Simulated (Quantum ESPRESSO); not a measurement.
## KNiF3: energy over the lowest, antiferro q=(0,1/2,1/2) +- against volume, fitted and tested on a withheld row

The database entry behind the starting cell differs from later determinations by our own check (about 0.35 % short), so it need not match the best structure at ambient conditions.

System: KNiF3, 1 K, 1 Ni and 3 F in the cell, space group Pm-3m. From the study “How volume moves the moments of KNiF3”.

Method: PBE with U = 6 eV on Ni d; plane waves with GBRV 1.5 PBE potentials (Quantum ESPRESSO 7.5). Settings shared by all rows: cutoff 544.23 eV, fermi-dirac occupations, smearing width 0.05 eV.

The table, with one value held back:

| volume (factor) | energy over the lowest, antiferro q=(0,1/2,1/2) +- (meV an atom) |
| --- | --- |
| 0.92 | 84.28 |
| 0.96 | 42.38 |
| 1 | ? |
| 1.04 | 2.96 |
| 1.08 | 0.00 |

**Question.** Choose a law, fit it, and give the withheld energy over the lowest, antiferro q=(0,1/2,1/2) +- (volume = 1 factor).

**Law.** Energy against volume follows the Birch–Murnaghan form, which is a polynomial in the Eulerian strain: second order (which fixes B′ at 4), a parabola in t = (V/1)^(−2/3) − 1. In symbols, E = c0 + c1 t + c2 t², with energy over the lowest, antiferro q=(0,1/2,1/2) +- in meV an atom.

**Fit.** Least squares on 4 rows gives c0 = 16.2529, c1 = 727.695 and c2 = 8075.49.

| volume (factor) | t | computed | fit | computed − fit |
| --- | --- | --- | --- | --- |
| 0.92 | 0.057162 | 84.28 | 84.236 | 0.044 |
| 0.96 | 0.027588 | 42.38 | 42.475 | -0.095 |
| 1.04 | -0.025808 | 2.96 | 2.851 | 0.109 |
| 1.08 | -0.050013 | 0.00 | 0.058 | -0.058 |

The slope vanishes at t = -0.04506, so the minimum lies at V = 1 × (1 + t)^(−3/2) = 1.072. That is the minimum of this magnetic state alone.

**Prediction.** At volume = 1 factor, t = 0, so the law predicts 16.253 meV an atom. The computed value is 16.28 meV an atom, 0.027 above the prediction. The row lies between fitted rows, so this is an interpolation.

Measured cost of this study's runs, whether or not they are used above (Quantum ESPRESSO's pw.x, SCF, KNiF3, cutoff 544.2 eV), all on 2 MPI ranks of Intel Xeon Platinum 8259CL at 2.50GHz (Skylake/Cascade Lake), shared host:

| level | atoms | k-mesh | runs | wall time |
| --- | --- | --- | --- | --- |
| PBE+U, spin-polarised | 5 | 6×6×6 | 5 | 30 to 33 s each |
| PBE+U, spin-polarised | 10 | 6×3×6 | 5 | 3.2 to 3.6 min each |
| PBE+U | 5 | 6×6×6 | 5 | 17 to 18 s each |

[Hosts, paths, dates, database ids (printed as entryN), source tags and the programs' standing remarks are cut or masked in the printed files.]

[Where a cell is said to come from a database of computed structures, the database is the Materials Project.]
